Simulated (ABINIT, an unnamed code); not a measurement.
# CaC2 (I4/mmm): one GW calculation in two programs, part 2 of 2

Aim: repeat a many-body step on CaC2 (I4/mmm) in a second program.

ABINIT 10.8.3 and the unnamed code; PBEsol and many-body steps on it, plane waves. Known limits of the many-body steps: not at the basis limit; coarse k mesh.

So far. Step 3 (Screening, 4×4×4 mesh, 53 bands, screening to 114.3 eV): Local fields lower ε∞ by 14 %. On a Γ-centred mesh this coarse the value itself is usually too large, while a short band sum pulls it down. Step 4 (ABINIT, norm-conserving, Godby-Needs plasmon pole): The gap on the mesh goes from 1.21 eV to 2.98 eV, a correction of +1.77 eV.

## Step 6: ABINIT, norm-conserving, contour deformation

This step: G0W0 on PBEsol, plane waves, norm-conserving pseudopotentials.

run.abi reads:

```
acell 3*1.0 Angstrom
rprim 
  -1.934298599400 1.934298599400 3.202111242500
  1.934298599400 -1.934298599400 3.202111242500
  1.934298599400 1.934298599400 -3.202111242500
ntypat 2
znucl 20 6
natom 3
typat 1 2 2
xred 
  0.000000000000 0.000000000000 0.000000000000
  0.597892720000 0.597892720000 0.000000000000
  0.402107280000 0.402107280000 0.000000000000
pp_dirpath "pseudos"
pseudos "Ca.upf, C.upf"
ecut 37
ngkpt 4 4 4
nshiftk 1
shiftk 0 0 0
kptopt 1
chksymbreak 0
istwfk *1
occopt 1
irdwfk 1
optdriver 4
nband 53
gwcalctyp 2
ecutsigx 37
symsigma 1
nkptgw 3
kptgw 
  0.5000000000 0.5000000000 0.5000000000
  0.5000000000 0.5000000000 0.0000000000
  0.0000000000 0.0000000000 0.0000000000
bdgw 
  7 11
  8 11
  8 11
ecuteps 4.2
irdscr 1
indata_prefix "in"
outdata_prefix "out"
tmpdata_prefix "tmp"
```

Started as:

```console
OMP_NUM_THREADS=1 mpirun -n 4 abinit run.abi > log
```

Numbers of over 12 decimals in the logs are rounded to 6 here.

The program printed:

```text
.Version 10.8.3 of ABINIT. v10.8.2 released Aug 2026.

 Symmetries : space group I4/m m m (#139); Bravais tI (body-center tetrag.)
[... echo of the input left out ...]
== DATASET  1 ==================================================================
-   mpi_nproc: 4, omp_nthreads: 1 (-1 if OMP is not activated)

--- !DatasetInfo
iteration_state: {dtset: 1, }
dimensions: {natom: 3, nkpt: 13, mband: 53, nsppol: 1, nspinor: 1, nspden: 1, mpw: 3508, }
cutoff_energies: {ecut:  37.0, pawecutdg:  -1.0, }
electrons: {nelect:   1.80000000E+01, charge:   0.00000000E+00, occopt:   1.00000000E+00, tsmear:   1.00000000E-02, }

 SIGMA: Calculation of the GW corrections

 Based on a program developped by R.W. Godby, V. Olevano, G. Onida, and L. Reining.
 Incorporated in ABINIT by V. Olevano, G.-M. Rignanese, and M. Torrent.
.Using double precision arithmetic ; gwpc =  8

[... cell and pseudopotentials left out ...]
--------------------------------------------------------------------------------

 ==== K-mesh for the wavefunctions ====
 Number of points in the irreducible wedge :    13
[... list of points left out ...]
 Together with 16 symmetry operations and time-reversal symmetry
 yields    64 points in the full Brillouin Zone.

 ==== Q-mesh for screening function ====
 Number of points in the irreducible wedge :    13
[... list of points left out ...]
 Together with 16 symmetry operations and time-reversal symmetry
 yields    64 points in the full Brillouin Zone.

 vcoul_init : cutoff-mode = AUXILIARY_FUNCTION
 q-points for optical limit:   1
     1)      0.000010    0.000020    0.000030
 setmesh: FFT mesh size selected  =    72x   72x   72
          total number of points  =       373248

 Number of electrons calculated from density =   18.0000; Expected =   18.0000
[...]
number of plane-waves for wavefunctions          3441
 number of bands                                    53
 number of q-points in IBZ                          13
 number of frequencies                              24
 number of real frequencies                         16
 number of imag frequencies                          8

 matrix elements of self-energy operator (all in [eV])

 Perturbative Calculation

--- !SelfEnergy_ee
iteration_state: {dtset: 1, }
kpoint     : [   0.500,    0.500,    0.500, ]
spin       : 1
KS_gap     :    3.172
QP_gap     :    5.190
Delta_QP_KS:    2.017
data: !SigmaeeData |
     Band     E0 <VxcDFT>   SigX SigC(E0)      Z dSigC/dE  Sig(E)    E-E0       E
        7   1.522 -13.535 -16.713   2.248   0.748  -0.336 -14.231  -0.696   0.825
        7   0.000   0.000   0.000  -0.000   0.000   0.000  -0.000  -0.000  -0.000
        8   1.522 -13.535 -16.713   2.248   0.748  -0.336 -14.231  -0.696   0.825
[...]
--- !SelfEnergy_ee
iteration_state: {dtset: 1, }
kpoint     : [   0.500,    0.500,    0.000, ]
spin       : 1
KS_gap     :    2.264
QP_gap     :    4.131
Delta_QP_KS:    1.867
data: !SigmaeeData |
     Band     E0 <VxcDFT>   SigX SigC(E0)      Z dSigC/dE  Sig(E)    E-E0       E
[...]
--- !SelfEnergy_ee
iteration_state: {dtset: 1, }
kpoint     : [   0.000,    0.000,    0.000, ]
spin       : 1
KS_gap     :    4.165
QP_gap     :    6.446
Delta_QP_KS:    2.281
data: !SigmaeeData |
     Band     E0 <VxcDFT>   SigX SigC(E0)      Z dSigC/dE  Sig(E)    E-E0       E
[...]
11   6.317 -12.062  -6.650  -3.306   0.787  -0.271 -10.404   1.658   7.976
       11   0.000   0.000   0.000  -0.001   0.000   0.000  -0.001  -0.001  -0.001

== END DATASET(S) ==============================================================
================================================================================

 -outvars: echo values of variables after computation  --------
           etotal      0.0000000000E+00
            nband          53
             nkpt          13
          spgroup         139
 [... the other variables as echoed above ...]

 Calculation completed.
```

This step gave:

- G0W0 gap on the points computed: 2.934 eV
- starting gap on the mesh: 1.205 eV
- k of the valence top: 0.5, 0.5, 0.5
- k of the conduction bottom: 0.5, 0.5, 0
- Z at the valence top: 0.745
- Z at the conduction bottom: 0.802
- least direct G0W0 gap on the computed points: 4.131 eV

Against G0W0 in ABINIT (4×4×4 mesh, 53 bands, screening to 114.3 eV, Godby-Needs plasmon pole), the gap moves by −0.043 eV.

## Step 7: unnamed code, norm-conserving, Godby-Needs plasmon pole

This step: unnamed code; G0W0 on PBEsol, plane waves, norm-conserving pseudopotentials.

G0W0 replaces the xc potential by the self-energy, built once from these orbitals. Only a window of levels is corrected, while the sums run over the empty bands that the input names.

input.yaml reads:

```yaml
crystal:
  lattice:
    - [-1.9342985994, 1.9342985994, 3.2021112425]
    - [1.9342985994, -1.9342985994, 3.2021112425]
    - [1.9342985994, 1.9342985994, -3.2021112425]
  atoms:
    - { symbol: Ca, position: [0.0, 0.0, 0.0] }
    - { symbol: C, position: [0.59789272, 0.59789272, 0.0] }
    - { symbol: C, position: [0.40210728, 0.40210728, 0.0] }
kpoints:
  mp_grid: { grid: [4, 4, 4] }
hamiltonian:
  xc: pbesol
  pseudopotentials: { kind: nc, accuracy: standard }
scf:
  occupations: { method: fixed }
gw:
  n_empty_bands: 44
  ecut_chi: 114.29
  qp_bands: [v2, c2]
  qp_kpoints: [[0.5, 0.5, 0.5], [0.5, 0.5, 0.0], [0.0, 0.0, 0.0]]
  screening: { model: godby_needs }
  pair_densities: pseudo
  plasmon_pole_fit_frequency: 22.7574
basis:
  ecutwfc: 1006.82
```

Started as:

```console
dft run input.yaml --threads 4 --pin off --max-ram 5529MiB --backend cpu --events-out ev --progress --plain --runs-dir out
```

The program printed:

```text
Warning: basis.ecutwfc = 1006.82 eV is below the records' recommended 1115.666836 eV, and the density's cutoff is lower with it unless basis.ecutrho_ratio is high enough to keep the records' density cutoff: compare with a run at a higher cutoff
Engine: dft, aarch64-unknown-linux-gnu
Pseudopotentials: kind: nc
Pseudopotential: Ca, nc, valence charge 10, recommended cutoff 925.187132 eV (normal), Ca.nc.paw (PseudoDojo's, or run here from an input of PseudoDojo's; its table is named by hamiltonian.pseudopotentials.accuracy)
Pseudopotential: C, nc, valence charge 4, recommended cutoff 1115.666836 eV (normal), C.nc.paw (PseudoDojo's, or run here from an input of PseudoDojo's; its table is named by hamiltonian.pseudopotentials.accuracy)
Functional definition: PBEsol
  exchange = pbesol_x
  correlation = pbesol_c
Crystal: 3 atoms, lattice volume = 47.923 Å³
Basis set: ecut = 1006.82 eV, 3441 PW (Γ)
Bands: 13, of which v1, the nominal top of the filled ones, is band 9 counted from 1 (8 counted from 0)
Symmetry: 16 space group operations
Space group: I4/mmm (ITA 139), of the structure as read, at distance tolerance 3.6e-5 Å
k-points: 13 of 64
Non-local potential: Ca, projectors of the file, l = 0: 2, l = 1: 2, l = 2: 2
Non-local potential: C, projectors of the file, l = 0: 2, l = 1: 2
Initial density: superposition of atomic densities (chi_scale 0.1, normalization cell, long waves kept (reshape's long-wave potential 0.00 eV rms))
Initial wavefunctions: pseudopotential atomic-orbital guess
Functional: x = pbesol(κ = 0.804, μ = 0.123457), c = pbesol(β = 0.046)
SCF iter   1: F=—  HF=-1379.252326 eV  |F-HF|=—  |Δ(HF+E_count)|=         —  Δρ=8.66e-2  dr2=3.01e0  ethr=3.10e-3  ⟨swp⟩=5.5  Hψ=1070  notcnv=0  defer=23
preconditioner: auto → none  [insulator: Δε(μ)=2.195 eV  Ē_g=15.952 eV  n_scr=14 (ndim 8)  ℏωp=21.5 eV  f_vac=0.000  ε∞_Penn≈2.8]
SCF iter   2: F=—  HF=-1378.180329 eV  |F-HF|=—  |Δ(HF+E_count)|=    1.07e0  Δρ=3.10e-2  dr2=2.77e-1  ethr=3.10e-3  ⟨swp⟩=4.1  Hψ=513  notcnv=0  defer=19
SCF iter   3: F=—  HF=-1378.098524 eV  |F-HF|=—  |Δ(HF+E_count)|=   8.18e-2  Δρ=1.30e-2  dr2=4.20e-2  ethr=1.54e-3  ⟨swp⟩=4.8  Hψ=372  notcnv=0  defer=24
SCF iter   4: F=—  HF=-1378.089930 eV  |F-HF|=—  |Δ(HF+E_count)|=   8.59e-3  Δρ=2.37e-3  dr2=9.61e-4  ethr=2.33e-4  ⟨swp⟩=2.3  Hψ=308  notcnv=0  defer=25
SCF iter   5: F=—  HF=-1378.090274 eV  |F-HF|=—  |Δ(HF+E_count)|=   3.44e-4  Δρ=3.38e-4  dr2=2.61e-5  ethr=5.34e-6  ⟨swp⟩=2.7  Hψ=277  notcnv=0  defer=25
SCF iter   6: F=—  HF=-1378.090302 eV  |F-HF|=—  |Δ(HF+E_count)|=   2.78e-5  Δρ=3.99e-5  dr2=4.89e-7  ethr=1.45e-7  ⟨swp⟩=3.1  Hψ=307  notcnv=0  defer=20
SCF iter   7: F=-1378.090301 eV  HF=-1378.090301 eV  |F-HF|=2.62e-10  |Δ(HF+E_count)|=   1.07e-7  Δρ=2.13e-6  dr2=1.76e-9  ethr=5.56e-10  ⟨swp⟩=8.9  Hψ=1023  notcnv=0
SCF 1 converged in 7 iterations: F = -1378.090301 eV  dr2 = 1.76e-9
NSCF: frozen V_eff on 13 k-points
G₀W₀ screening: q 1/13
[... further progress lines ...]
NSCF: frozen V_eff on 1 k-points
NSCF: frozen V_eff on 1 k-points
SCF converged after 7 iterations
Free energy (F): -1378.090301 eV
Harris-Foulkes:  -1378.090301 eV  (|F-HF|=2.62e-10)
Internal energy: -1378.090301 eV  (E = F + TS)
E sigma→0 (E₀):  -1378.090301 eV
Fermi energy:    4.928691 eV
--- Per-component energies (eV) ---
  E_band       = -150.877714
  E_kinetic    = 575.703955
  E_local      = -1062.382130  (includes V_loc(G=0)·N_el)
  E_nonlocal   = 76.988906
  E_hartree    = 285.416512
  E_xc         = -310.655671
  E_vxc        = -312.020931  (∫ρ·V_xc dr)
  E_ewald      = -943.161873
  E_smearing   = -0.000000  (= −TS)
  E_closure    = -0.000000  (closes the sum)
  Σ components = -1378.090301   (vs F -1378.090301, Δ=0.00e0)
--- Band table (eV; the first three rows and the last of 13) ---
  k-point 0: bands = [... 5 lower, 2.2129, 2.7111, 3.9340, 3.9340, 8.0979, 8.0979, 9.2365, 10.0803]
  k-point 1: bands = [... 5 lower, 1.9094, 2.1948, 3.5387, 3.6492, 6.9459, 10.2599, 10.8601, 10.8933]
  k-point 2: bands = [... 5 lower, 1.8949, 2.1712, 3.3203, 3.8701, 6.1338, 10.7068, 11.3992, 12.1510]
  k-point 12: bands = [... 5 lower, 0.4050, 3.3036, 3.3036, 4.9287, 8.1006, 10.7777, 11.2189, 11.6154]
--- G₀W₀: ω_p = 22.7574 eV, 64 q-points, 44 empty bands' worth ---
  eigenvalues of the whole cell's RPA ε∞ on this k-mesh (on a slab, of 1 + 4πα/V) = 3.4951, 3.4951, 4.5431; static W/v taken at q = 0 is 0.262379
  GN-PPA: 456976/1121309 pairs with Re ω̃² < 0 across q-mesh
  bands read: the sum over 53 bands ends inside a degenerate multiplet in 2 slots, whose members it reads at an even weight; the widest, k=8: bands 53 to 54 (counted from 1) at 1/2 each
    ik  band        ε_KS         Σx   Σc(E_QP)       V_xc       Z   E_QP_lin       E_QP  E_QP is
     0     8      3.9340   -16.9148     2.2665   -13.9535  0.7816     3.2360     3.2392  root
     0     9      3.9340   -16.9148     2.2665   -13.9535  0.7816     3.2360     3.2392  root
     0    10      8.0979    -6.6498    -3.7928   -12.0623  0.8105     9.7344     9.7176  root
     0    11      8.0979    -6.6498    -3.7928   -12.0623  0.8105     9.7344     9.7176  root
     2     8      3.3203   -16.7163     2.4340   -13.4683  0.7822     2.5012     2.5063  root
     2     9      3.8701   -18.4893     3.7535   -14.0341  0.7704     3.1640     3.1684  root
     2    10      6.1338    -6.1372    -3.2022   -10.5598  0.8191     7.3617     7.3542  root
     2    11     10.7068    -6.8109    -4.8913   -13.8637  0.7976    12.9048    12.8681  root
    12     8      3.3036   -16.8486     2.5326   -13.5341  0.7795     2.5168     2.5217  root
    12     9      4.9287   -18.9126     3.5077   -14.8789  0.7735     4.4005     4.4027  root
    12    10      8.1006    -5.1787    -4.0208   -10.6886  0.8329     9.6042     9.5896  root
    12    11     10.7777    -5.2028    -4.1003   -10.3329  0.8288    11.8137    11.8076  root
```

It took 4.3 s on 4 threads; peak memory 0.42 GiB.

Reading the cycles: dr2 is the Hartree energy of the density residual (eV), the measure of convergence; HF is the Harris–Foulkes estimate of the energy, which meets the free energy F at convergence.

Numbers from this step:

- G0W0 gap on the points computed: 2.951 eV
- starting gap on the mesh: 1.205 eV
- Z at the valence top: 0.7735
- Z at the conduction bottom: 0.8191
- k of the valence top: -0.5, -0.5, -0.5
- k of the conduction bottom: 0, 0, -0.5
- gap by the linearised equation: 2.961 eV

Against G0W0 in ABINIT (4×4×4 mesh, 53 bands, screening to 114.3 eV, Godby-Needs plasmon pole), the gap moves by −0.026 eV.

## Step 8: unnamed code, PAW, contour deformation

This step: G0W0 on PBEsol, plane waves, PAW.

input.yaml, the sections that differ from step 7:

```yaml
hamiltonian:
  xc: pbesol
gw:
  n_empty_bands: 44
  ecut_chi: 114.29
  qp_bands: [v2, c2]
  qp_kpoints: [[0.5, 0.5, 0.5], [0.5, 0.5, 0.0], [0.0, 0.0, 0.0]]
  screening: { model: contour_deformation }
# crystal, kpoints, scf: as in step 7
# basis: removed
```

The program printed:

```text
[...]
Crystal: 3 atoms, lattice volume = 47.923 Å³
Basis set: ecut = 420 eV, 943 PW (Γ)
Bands: 13, of which v1, the nominal top of the filled ones, is band 9 counted from 1 (8 counted from 0)
Symmetry: 16 space group operations
[...]
k-points: 13 of 64
[...]
SCF iter   1: F=—  HF=-2286.882442 eV  |F-HF|=—  |Δ(HF+E_count)|=         —  Δρ=6.04e-3  dr2=2.15e-2  ethr=1.77e-3  ⟨swp⟩=4.3  Hψ=912  notcnv=0  defer=13
[...]
SCF iter   6: F=-2286.875848 eV  HF=-2286.875848 eV  |F-HF|=1.40e-9  |Δ(HF+E_count)|=   5.62e-9  Δρ=3.43e-6  dr2=1.81e-9  ethr=5.56e-10  ⟨swp⟩=5.0  Hψ=731  notcnv=0
SCF 1 converged in 6 iterations: F = -2286.875848 eV  dr2 = 1.81e-9
[...]
NSCF: frozen V_eff on 13 k-points
G₀W₀ screening: q 1/13
[... further progress lines ...]
[...]
SCF converged after 6 iterations
Free energy (F): -2286.875848 eV
[...]
Internal energy: -2286.875848 eV  (E = F + TS)
E sigma→0 (E₀):  -2286.875848 eV
Fermi energy:    4.840942 eV
[...]
--- Band table (eV; the first three rows and the last of 13) ---
  k-point 0: bands = [... 5 lower, 2.1339, 2.6327, 3.8717, 3.8717, 8.0236, 8.0236, 9.1651, 10.0032]
  k-point 1: bands = [... 5 lower, 1.8404, 2.1167, 3.4765, 3.5726, 6.8710, 10.1857, 10.7922, 10.8195]
  k-point 2: bands = [... 5 lower, 1.8170, 2.1080, 3.2583, 3.7855, 6.0589, 10.6366, 11.3275, 12.0869]
  k-point 12: bands = [... 5 lower, 0.3283, 3.2413, 3.2413, 4.8409, 8.0267, 10.6974, 11.1493, 11.5468]
--- G₀W₀: contour deformation, 6 samples at zero and on the imaginary axis and 2 off it, 64 q-points, 44 empty bands' worth ---
[...]
`?` marks the rows in doubt; gw_qp.tsv's column doubts and the gw_qp event give each row's grounds
[...]
0     8      3.8717   -17.4167     2.2413   -14.5613  0.7580     3.2514     3.2576  root
     0     9      3.8717   -17.4167     2.2413   -14.5613  0.7580     3.2514     3.2576  root
     0    10      8.0236    -7.0216    -3.9111   -12.5520  0.7876     9.6914     9.6428  root
     0    11      8.0236    -7.0216    -3.9111   -12.5520  0.7876     9.6914     9.6428  root
     2     8      3.2583   -17.2527     2.4357   -14.1062  0.7543     2.5379     2.5475  root
     2     9      3.7855   -19.0787     3.7834   -14.6925  0.7324     3.1730     3.1827  root
     2    10      6.0589    -6.3795    -3.2521   -10.8807  0.8013     7.3268     7.3079  root
     2    11     10.6366    -7.4047    -5.1984   -14.6555  0.7506    12.7905    12.6888  root ?
    12     8      3.2413   -17.3561     2.5267   -14.1432  0.7505     2.5459     2.5551  root
    12     9      4.8409   -19.5522     3.4934   -15.5985  0.7461     4.3767     4.3806  root
    12    10      8.0267    -5.4656    -4.0788   -11.0917  0.8122     9.6148     9.5740  root
    12    11     10.6974    -6.1568    -4.1031   -11.3548  0.8068    11.8115    11.7923  root
```

Wall time 2.4 s (4 threads); peak memory 0.34 GiB; 7.5 s of CPU time.

This step gave:

```
G0W0 gap on the points computed : 2.927 eV
starting gap on the mesh        : 1.218 eV
Z at the valence top            : 0.7461
Z at the conduction bottom      : 0.8013
k of the valence top            : -0.5, -0.5, -0.5
k of the conduction bottom      : 0, 0, -0.5
gap by the linearised equation  : 2.950 eV
```

Against G0W0 in ABINIT (4×4×4 mesh, 53 bands, screening to 114.3 eV, contour deformation), the gap moves by −0.007 eV.

## Step 9: unnamed code, norm-conserving, contour deformation

This step: G0W0 on PBEsol, plane waves, norm-conserving pseudopotentials.

Edit input.yaml of step 8 so:

```diff
@@ -13,2 +13,3 @@
   xc: pbesol
+  pseudopotentials: { kind: nc, accuracy: standard }
 scf:
@@ -21 +22,4 @@
   screening: { model: contour_deformation }
+  pair_densities: pseudo
+basis:
+  ecutwfc: 1006.82
```

The program printed:

```text
[...]
Crystal: 3 atoms, lattice volume = 47.923 Å³
Basis set: ecut = 1006.82 eV, 3441 PW (Γ)
Bands: 13, of which v1, the nominal top of the filled ones, is band 9 counted from 1 (8 counted from 0)
Symmetry: 16 space group operations
[...]
k-points: 13 of 64
[...]
2    10      6.1338    -6.1372    -3.2134   -10.5598  0.8011     7.3603     7.3429  root
     2    11     10.7068    -6.8109    -5.0886   -13.8637  0.7507    12.7637    12.6709  root
    12     8      3.3036   -16.8486     2.5723   -13.5341  0.7501     2.5505     2.5614  root
    12     9      4.9287   -18.9126     3.5295   -14.8789  0.7457     4.4199     4.4246  root
    12    10      8.1006    -5.1787    -4.0206   -10.6886  0.8122     9.6271     9.5899  root
    12    11     10.7777    -5.2028    -4.1005   -10.3329  0.8065    11.8243    11.8073  root
[key lines of the parts left out:]
SCF converged after 7 iterations
Free energy (F): -1378.090301 eV
Fermi energy:    4.928691 eV
```

It took 4.6 s on 4 threads; peak memory 0.42 GiB.

This step gave:

```yaml
g0w0_gap_on_the_points_computed: 2.918 eV
starting_gap_on_the_mesh: 1.205 eV
k_of_the_valence_top: -0.5, -0.5, -0.5
k_of_the_conduction_bottom: 0, 0, -0.5
gap_by_the_linearised_equation: 2.940 eV
```

Against G0W0 in ABINIT (4×4×4 mesh, 53 bands, screening to 114.3 eV, contour deformation), the gap moves by −0.016 eV.

## Step 10: Side by side

Times are wall times on the hardware named with each run, good to a factor of about two. A run's time includes the screening step that it read.

```tsv
run	mesh	bands	screening cutoff (eV)	DFT gap (eV)	gap on the mesh (eV)	direct (eV)	ε∞ used	time
ABINIT, norm-conserving, Godby-Needs plasmon pole	4×4×4	53	114.3	1.205	2.977	4.220	3.57	-
ABINIT, norm-conserving, contour deformation	4×4×4	53	114.3	1.205	2.934	4.131	3.58	-
unnamed code, norm-conserving, Godby-Needs plasmon pole	4×4×4	53	114.29	1.205	2.951	-	3.84	4.3 s
unnamed code, PAW, contour deformation	4×4×4	53	114.29	1.218	2.927	-	3.85	2.4 s
unnamed code, norm-conserving, contour deformation	4×4×4	53	114.29	1.205	2.918	-	3.84	4.6 s
```

## Step 11: Results

| Property | Result |
| --- | --- |
| ABINIT, norm-conserving, Godby-Needs plasmon pole | 2.977 eV |
| ABINIT, norm-conserving, contour deformation | 2.934 eV |
| unnamed code, norm-conserving, Godby-Needs plasmon pole | 2.951 eV |
| unnamed code, PAW, contour deformation | 2.927 eV |
| unnamed code, norm-conserving, contour deformation | 2.918 eV |
| known limits | not at the basis limit; coarse k mesh |

unnamed code, norm-conserving, Godby-Needs plasmon pole lies −0.026 eV from ABINIT, norm-conserving, Godby-Needs plasmon pole; the starts differ by −0.0003 eV and the shifts by −0.025 eV. The unnamed code solves the quasiparticle equation for its root while ABINIT linearises it; linearised, the unnamed code gives 2.961 eV, −0.016 eV from ABINIT. The unnamed code, PAW, contour deformation lies −0.007 eV from ABINIT, norm-conserving, contour deformation; the starts differ by +0.013 eV and the shifts by −0.019 eV. The unnamed code solves the quasiparticle equation for its root while ABINIT linearises it; linearised, the unnamed code gives 2.950 eV, +0.016 eV from ABINIT. The unnamed code, norm-conserving, contour deformation lies −0.016 eV from ABINIT, norm-conserving, contour deformation; the starts differ by −0.0003 eV and the shifts by −0.015 eV. The unnamed code solves the quasiparticle equation for its root while ABINIT linearises it; linearised, the unnamed code gives 2.940 eV, +0.006 eV from ABINIT. Rows with PAW differ in potentials and in the treatment of core-valence exchange; only pairs with norm-conserving files and the same frequency model test the programs themselves. The unnamed code builds its density on the GW mesh itself and its time holds the whole chain; ABINIT read a density from a denser mesh. Bands and cutoff are finite, so the gap is not at the basis limit. The miss can reach some tenths of an eV and take either sign; the mesh is an error of its own. In the G0W0 runs levels were corrected at 3 k points alone, so a gap called «on the mesh» is the least over those, and an edge elsewhere would be missed. The 4×4×4 mesh is coarse for this cell (its supercell is 17 Å along the shortest edge). The RPA ε∞ on it, from the PBEsol start, is 3.50 and 4.54; such meshes misread the long-range screening, most where the gap is narrow.

[Paths, hosts, dates, memory and timing lines, banners, echoed tables and standing remarks are left out of the program output.]

[Logs are printed without paths, hosts, clocks, repeated set-up lines and the standing remarks that a program may print on its own settings, such as how far it seeks lower states.]

[Runs of the session that timed out or met a known fault of the program may be left out.]

[Hosts, paths, dates, database ids (printed as entryN), source tags and the programs' standing remarks are cut or masked in the printed files.]

[G0W0 gaps are taken among the corrected bands and points alone; a level outside them can change the order at an edge.]

[Where the unnamed code stands beside ABINIT at settings called matched, ABINIT's density can come from a denser mesh and the files from another edition; pairs whose starting gaps differed by over 0.03 eV were left out, so agreement reads better than it is.]
